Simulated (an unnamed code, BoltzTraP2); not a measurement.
# Ga2O3: band edges, effective masses and transport, part 2 of 3

How do electrons and holes move in Ga2O3? Find the band edges, their curvature and the transport coefficients against doping.

unnamed code; DFT PBEsol, scalar-relativistic, plane waves, PAW.

So far, gap on the ground-state mesh (eV): step 2 (a first look on a coarse mesh) 2.34; step 3 (relaxing the atoms, k-mesh 10×10×6, smearing width 0.02 eV) 2.31.

## 4. Band mesh and path

A mesh of 12×12×8 points at fixed density shows where the extrema lie and feeds the interpolation.

Contents of input.yaml:

```yaml
crystal:
  lattice:
    - [6.107, -1.51855, 0.0]
    - [6.107, 1.51855, 0.0]
    - [-1.385989, 0.0, 5.630009]
  atoms:
    - { symbol: Ga, position: [0.0910826323, 0.0910826323, 0.795580309] }
    - { symbol: Ga, position: [0.9089173677, 0.9089173677, 0.204419691] }
    - { symbol: Ga, position: [0.6588755172, 0.6588755172, 0.3142034553] }
    - { symbol: Ga, position: [0.3411244828, 0.3411244828, 0.6857965447] }
    - { symbol: O, position: [0.1666836196, 0.1666836196, 0.1096435699] }
    - { symbol: O, position: [0.8333163804, 0.8333163804, 0.8903564301] }
    - { symbol: O, position: [0.1728286643, 0.1728286643, 0.5616547945] }
    - { symbol: O, position: [0.8271713357, 0.8271713357, 0.4383452055] }
    - { symbol: O, position: [0.4962133323, 0.4962133323, 0.2550998777] }
    - { symbol: O, position: [0.5037866677, 0.5037866677, 0.7449001223] }
kpoints:
  mp_grid: { grid: [10, 10, 6] }
  band_path:
    path:
      - [[0.0, 0.0, 0.0], [-0.2663944, 0.2663944, 0.0]]
      - [[-0.7336056, -0.2663944, 0.0], [-0.5, -0.5, 0.0], [0.0, 0.0, 0.0], [-0.5, -0.5, 0.5], [-0.74186107, -0.25813893, 0.5]]
      - [[-0.25813893, 0.25813893, 0.5], [0.0, 0.0, 0.5], [0.0, 0.0, 0.0]]
      - [[-0.5, 0.0, 0.5], [0.0, 0.0, 0.0], [-0.5, 0.0, 0.0]]
    npoints: 8
hamiltonian:
  xc: pbesol
scf:
  occupations: { method: gaussian, width: 0.01 }
  n_extra_bands: 16
output:
  eigenvalues: true
  boltztrap: { nscf_kmesh: [12, 12, 8] }
checkpoint:
  read: start.run
  write: ck
  compress: false
  write_wavefunctions: false
  write_every: 100000
```

Launch:

```
> dft run input.yaml --threads 4 --pin off --max-ram 16384MiB --backend cpu --events-out ev --progress --plain --runs-dir out
```

Numbers of over 12 decimals in the logs are rounded to 6 here.

What it wrote:

```text
Warning: checkpoint.read: basis.xc_grid differs: saved 2, current 1 (points along each axis for each point of the dense box; where the key is left out runs that use forces, runs that use the stress, dielectric runs by a finite field, finite-displacement phonons, runs of phonons.displacement_patterns under a GGA or a meta-GGA, phonons by method: dfpt, dielectric runs by the response, runs on support functions, runs on [...]
[...]
Crystal: 10 atoms, lattice volume = 104.423 Å³
Basis set: ecut = 420 eV, 2037 PW (Γ), FFT grids on a1−a2, a2, a3
Bands: 60, of which v1, the nominal top of the filled ones, is band 44 counted from 1 (43 counted from 0)
Symmetry: 4 space group operations
[...]
k-points: 172 of 600
[...]
SCF iter   1: F=—  HF=-18341.820251 eV  |F-HF|=—  |Δ(HF+E_count)|=         —  Δρ=7.74e-7  dr2=7.93e-10  ethr=3.35e-8  ⟨swp⟩=3.1  Hψ=67492  notcnv=0
eigensolver tolerance schedule: the retry pair's looser diagonalisation over-reported the residual by 37142.58 of it (diagonalisation noise at 0.67 of the residual, at the tolerance the schedule requests for it); recorded, not acted on — ethr = c·dr2/N_el stays at c = 1.0e-1
[...]
SCF iter   6: F=-18341.820251 eV  HF=-18341.820251 eV  |F-HF|=0.00e0  |Δ(HF+E_count)|=    0.00e0  Δρ=8.60e-9  dr2=7.36e-14  ethr=1.00e-12  ⟨swp⟩=1.0  Hψ=21328  notcnv=0
SCF 1 converged in 6 iterations: F = -18341.820251 eV  dr2 = 7.36e-14
[...]
NSCF: frozen V_eff on 76 k-points
[...]
SCF converged after 6 iterations
Free energy (F): -18341.820251 eV
[...]
Internal energy: -18341.820251 eV  (E = F + TS)
E sigma→0 (E₀):  -18341.820251 eV
Fermi energy:    9.250450 eV
[...]
--- Band table (eV; the first three rows and the last of 172) ---
  k-point 0: bands = [... 40 lower, 7.4120, 7.6011, 7.8001, 8.0724, 10.4037, 13.6896, 14.7058, 14.7804, ... 12 higher]
  k-point 1: bands = [... 40 lower, 7.4299, 7.4835, 7.7400, 7.8467, 10.8932, 13.8211, 14.6320, 14.8451, ... 12 higher]
  k-point 2: bands = [... 40 lower, 7.4359, 7.4881, 7.5685, 7.8030, 11.8503, 13.6772, 14.5990, 15.0270, ... 12 higher]
  k-point 171: bands = [... 40 lower, 7.4290, 7.4945, 7.5089, 8.0809, 13.2123, 13.3135, 14.2715, 14.5573, ... 12 higher]
```

Run time: 34 s. Hardware: 4 threads of Arm Neoverse V1, shared host; peak memory 1.1 GiB; 2.2 min of CPU time.

Numbers from this step:

```
free energy : -18341.8203 eV
```

The electronic bands at the labelled points (eV, zero at the Fermi level of the run; v1 is the highest filled band, c1 the lowest empty one):

```tsv
point	v4	v3	v2	v1	c1	c2	c3	c4
Γ	-1.84	-1.65	-1.45	-1.18	1.15	4.44	5.46	5.53
halfway	-2.25	-1.89	-1.79	-1.20	3.66	5.08	5.83	6.67
C	-2.02	-1.93	-1.65	-1.28	4.53	5.21	5.67	5.88
jump to C2	-2.02	-1.93	-1.65	-1.28	4.53	5.21	5.67	5.88
halfway	-2.00	-1.76	-1.64	-1.26	4.13	4.22	5.49	6.16
Y2	-1.85	-1.83	-1.57	-1.32	3.36	3.59	4.53	5.31
halfway	-1.85	-1.83	-1.75	-1.24	2.03	4.27	5.00	5.46
Γ	-1.84	-1.65	-1.45	-1.18	1.15	4.44	5.46	5.53
halfway	-1.87	-1.76	-1.68	-1.25	2.39	4.42	5.25	5.55
M2	-1.82	-1.76	-1.74	-1.17	3.96	4.06	5.02	5.31
halfway	-2.07	-2.00	-1.81	-1.28	5.06	5.16	5.93	6.27
D	-2.28	-2.09	-2.03	-1.80	5.71	5.76	6.42	6.79
jump to D2	-2.28	-2.09	-2.03	-1.80	5.71	5.76	6.42	6.79
halfway	-2.27	-1.97	-1.59	-1.57	4.64	4.76	6.70	6.94
A	-1.86	-1.81	-1.65	-1.47	3.55	3.66	5.52	5.96
halfway	-1.82	-1.72	-1.65	-1.43	2.10	4.61	5.30	5.67
Γ	-1.84	-1.65	-1.45	-1.18	1.15	4.44	5.46	5.53
jump to L2	-2.25	-2.25	-1.91	-1.82	5.68	5.70	6.58	6.76
halfway	-2.22	-2.02	-1.58	-1.46	3.91	5.25	6.15	6.77
Γ	-1.84	-1.65	-1.45	-1.18	1.15	4.44	5.46	5.53
halfway	-2.22	-1.93	-1.69	-1.20	3.50	5.03	5.75	6.77
V2	-1.93	-1.89	-1.63	-1.28	4.39	5.26	5.99	6.27
```

On this path the gap is indirect, 2.30 eV, with the valence top between M2 and D and the conduction bottom at Γ. The least direct gap is 2.33 eV.

## 5. Locating the extrema

An extremum need not lie on a mesh point. Small steps around each candidate give slope and curvature, and a Newton step moves towards the true extremum.

input.yaml, the sections that differ from step 4:

```yaml
kpoints:
  mp_grid: { grid: [10, 10, 6] }
output:
  eigenvalues: true
  eigenstates:
    kpoints:
      - [0.416666667, -0.5, -0.5]
      - [0.484461851, -0.432204815, -0.515386177]
      - [0.399808901, -0.483142234, -0.5]
      - [0.416666667, -0.5, -0.4375]
      - [0.452684861, -0.440141324, -0.51087967]
      - [0.476525342, -0.463981806, -0.51087967]
      - [0.464605101, -0.452061565, -0.466685496]
      - [0.464605101, -0.452061565, -0.555073844]
      - [0.404746426, -0.488079759, -0.455805826]
      - [0.404746426, -0.488079759, -0.544194174]
      - [0.348871482, -0.567795185, -0.484613823]
      - [0.433524433, -0.516857766, -0.5]
      - [0.416666667, -0.5, -0.5625]
      - [0.380648473, -0.559858676, -0.48912033]
      - [0.356807991, -0.536018194, -0.48912033]
      - [0.368728232, -0.547938435, -0.533314504]
      - [0.368728232, -0.547938435, -0.444926156]
      - [0.428586907, -0.511920241, -0.544194174]
      - [0.428586907, -0.511920241, -0.455805826]
# crystal, hamiltonian, scf, checkpoint: as in step 4
```

What it wrote:

```text
[...]
Crystal: 10 atoms, lattice volume = 104.423 Å³
Basis set: ecut = 420 eV, 2037 PW (Γ), FFT grids on a1−a2, a2, a3
Bands: 60, of which v1, the nominal top of the filled ones, is band 44 counted from 1 (43 counted from 0)
Symmetry: 4 space group operations
[...]
k-points: 172 of 600
[...]
SCF iter   6: F=-18341.820251 eV  HF=-18341.820251 eV  |F-HF|=0.00e0  |Δ(HF+E_count)|=    0.00e0  Δρ=8.60e-9  dr2=7.36e-14  ethr=1.00e-12  ⟨swp⟩=1.0  Hψ=21328  notcnv=0
SCF 1 converged in 6 iterations: F = -18341.820251 eV  dr2 = 7.36e-14
[...]
SCF converged after 6 iterations
Free energy (F): -18341.820251 eV
[...]
Internal energy: -18341.820251 eV  (E = F + TS)
E sigma→0 (E₀):  -18341.820251 eV
Fermi energy:    9.250450 eV
[...]
--- Band table (eV; the first three rows and the last of 172) ---
  k-point 0: bands = [... 40 lower, 7.4120, 7.6011, 7.8001, 8.0724, 10.4037, 13.6896, 14.7058, 14.7804, ... 12 higher]
  k-point 1: bands = [... 40 lower, 7.4299, 7.4835, 7.7400, 7.8467, 10.8932, 13.8211, 14.6320, 14.8451, ... 12 higher]
  k-point 2: bands = [... 40 lower, 7.4359, 7.4881, 7.5685, 7.8030, 11.8503, 13.6772, 14.5990, 15.0270, ... 12 higher]
  k-point 171: bands = [... 40 lower, 7.4290, 7.4945, 7.5089, 8.0809, 13.2123, 13.3135, 14.2715, 14.5573, ... 12 higher]
```

It took 15 s on 4 threads; peak memory 0.96 GiB; 58 s of CPU time.

## 6. Search between mesh points

input.yaml, the sections that differ from step 5:

```yaml
output:
  eigenvalues: true
  eigenstates:
    kpoints:
      - [0.450628885, -0.442222616, -0.513797663]
      - [0.47322728, -0.419624221, -0.518926388]
      - [0.445009629, -0.436603361, -0.513797663]
      - [0.450628885, -0.442222616, -0.49296433]
      - [0.462634949, -0.422269724, -0.51742422]
      - [0.470581777, -0.430216551, -0.51742422]
      - [0.466608363, -0.426243138, -0.502692828]
      - [0.466608363, -0.426243138, -0.532155611]
      - [0.446655471, -0.438249203, -0.499066272]
      - [0.446655471, -0.438249203, -0.528529054]
      - [0.42803049, -0.464821011, -0.508668937]
      - [0.45624814, -0.447841871, -0.513797663]
      - [0.450628885, -0.442222616, -0.534630996]
      - [0.43862282, -0.462175508, -0.510171106]
      - [0.430675993, -0.454228681, -0.510171106]
      - [0.434649406, -0.458202094, -0.524902498]
      - [0.434649406, -0.458202094, -0.495439715]
      - [0.454602298, -0.44619603, -0.528529054]
      - [0.454602298, -0.44619603, -0.499066272]
# crystal, kpoints, hamiltonian, scf, checkpoint: as in step 5
```

What it wrote:

```text
[...]
Crystal: 10 atoms, lattice volume = 104.423 Å³
Basis set: ecut = 420 eV, 2037 PW (Γ), FFT grids on a1−a2, a2, a3
Bands: 60, of which v1, the nominal top of the filled ones, is band 44 counted from 1 (43 counted from 0)
Symmetry: 4 space group operations
[...]
k-points: 172 of 600
[...]
--- Band table (eV; the first three rows and the last of 172) ---
  k-point 0: bands = [... 40 lower, 7.4120, 7.6011, 7.8001, 8.0724, 10.4037, 13.6896, 14.7058, 14.7804, ... 12 higher]
  k-point 1: bands = [... 40 lower, 7.4299, 7.4835, 7.7400, 7.8467, 10.8932, 13.8211, 14.6320, 14.8451, ... 12 higher]
  k-point 2: bands = [... 40 lower, 7.4359, 7.4881, 7.5685, 7.8030, 11.8503, 13.6772, 14.5990, 15.0270, ... 12 higher]
  k-point 171: bands = [... 40 lower, 7.4290, 7.4945, 7.5089, 8.0809, 13.2123, 13.3135, 14.2715, 14.5573, ... 12 higher]
[key lines of the parts left out:]
SCF converged after 6 iterations
Free energy (F): -18341.820251 eV
Fermi energy:    9.250450 eV
```

Elapsed: 15 s, on 4 threads; peak memory 0.97 GiB.

## 7. Curvature at the band edges

Central differences along 13 directions give the curvature at each extremum. Two step lengths are used, which the caption names.

input.yaml, the sections that differ from step 6:

```yaml
output:
  eigenvalues: true
  eigenstates:
    kpoints:
      - [0.0, 0.0, 0.0]
      - [0.007775674, 0.007775674, -0.001764696]
      - [-0.001933478, 0.001933478, 0.0]
      - [0.0, 0.0, 0.00716835]
      - [0.004131056, 0.006865407, -0.001247829]
      - [0.006865407, 0.004131056, -0.001247829]
      - [0.005498232, 0.005498232, 0.00382096]
      - [0.005498232, 0.005498232, -0.006316617]
      [... 151 more points cut here ...]
# crystal, kpoints, hamiltonian, scf, checkpoint: as in step 6
```

What it wrote:

```text
[...]
Crystal: 10 atoms, lattice volume = 104.423 Å³
Basis set: ecut = 420 eV, 2037 PW (Γ), FFT grids on a1−a2, a2, a3
Bands: 60, of which v1, the nominal top of the filled ones, is band 44 counted from 1 (43 counted from 0)
Symmetry: 4 space group operations
[...]
k-points: 172 of 600
[...]
SCF iter   6: F=-18341.820251 eV  HF=-18341.820251 eV  |F-HF|=0.00e0  |Δ(HF+E_count)|=    0.00e0  Δρ=8.60e-9  dr2=7.36e-14  ethr=1.00e-12  ⟨swp⟩=1.0  Hψ=21328  notcnv=0
SCF 1 converged in 6 iterations: F = -18341.820251 eV  dr2 = 7.36e-14
[...]
SCF converged after 6 iterations
Free energy (F): -18341.820251 eV
[...]
Internal energy: -18341.820251 eV  (E = F + TS)
E sigma→0 (E₀):  -18341.820251 eV
Fermi energy:    9.250450 eV
[...]
--- Band table (eV; the first three rows and the last of 172) ---
  k-point 0: bands = [... 40 lower, 7.4120, 7.6011, 7.8001, 8.0724, 10.4037, 13.6896, 14.7058, 14.7804, ... 12 higher]
  k-point 1: bands = [... 40 lower, 7.4299, 7.4835, 7.7400, 7.8467, 10.8932, 13.8211, 14.6320, 14.8451, ... 12 higher]
  k-point 2: bands = [... 40 lower, 7.4359, 7.4881, 7.5685, 7.8030, 11.8503, 13.6772, 14.5990, 15.0270, ... 12 higher]
  k-point 171: bands = [... 40 lower, 7.4290, 7.4945, 7.5089, 8.0809, 13.2123, 13.3135, 14.2715, 14.5573, ... 12 higher]
```

It took 23 s on 4 threads; peak memory 0.96 GiB.

Numbers from this step:

- gap: 2.303 eV
- least direct gap at the extrema: 2.331 eV

Principal masses from central differences at 0.008 and 0.03 1/Å; none where several bands meet, where no mass tensor could be fitted or where the gap at the point is too small for a parabola. Band extrema:

```tsv
band	point	k1	k2	k3	valleys in the zone	degeneracy	E - E_VBM (eV)	direct gap there (eV)	m1 (m_e)	m2 (m_e)	m3 (m_e)	DOS mass of one valley (m_e)	conductivity mass (m_e)	non-parabolicity (1/eV)
conduction	Γ	0	0	0	1	1	2.303	2.331	0.224	0.233	0.245	0.234	0.233	-
valence	(-0.55,-0.45,0.5)	0.4492	-0.4477	0.4989	2	1	0	5.418	2.96	3.12	4.24	3.4	3.36	-
valence	Γ	0	0	0	1	1	-0.0283	2.331	-	-	-	-	-	-
```

Cartesian directions of the cell. Directional masses, by row:

```tsv
band	point	branch from the edge	offset from the edge (eV)	m along 100 (m_e)	m along 010 (m_e)	m along 001 (m_e)	m along 110 (m_e)	m along 101 (m_e)	m along 011 (m_e)	m along 111 (m_e)
conduction	Γ	1	0	0.232	0.245	0.225	0.238	0.231	0.234	0.236
valence	(-0.55,-0.45,0.5)	1	0	2.94	3.11	4.24	3.03	3.65	3.51	3.47
valence	Γ	1	0	1.85	-	0.306	3.64	1.18	0.663	1.8
```

The refined gap is 2.303 eV, 4 meV under the value on the ground-state mesh, which misses an extremum.

(Continued in part 3 of 3.)

[Launcher and loader lines and one remark on files are left out of these logs.]

[Logs are printed without paths, hosts, clocks, repeated set-up lines and the standing remarks that a program may print on its own settings, such as how far it seeks lower states.]

[Hosts, paths, dates, database ids (printed as entryN), source tags and the programs' standing remarks are cut or masked in the printed files.]
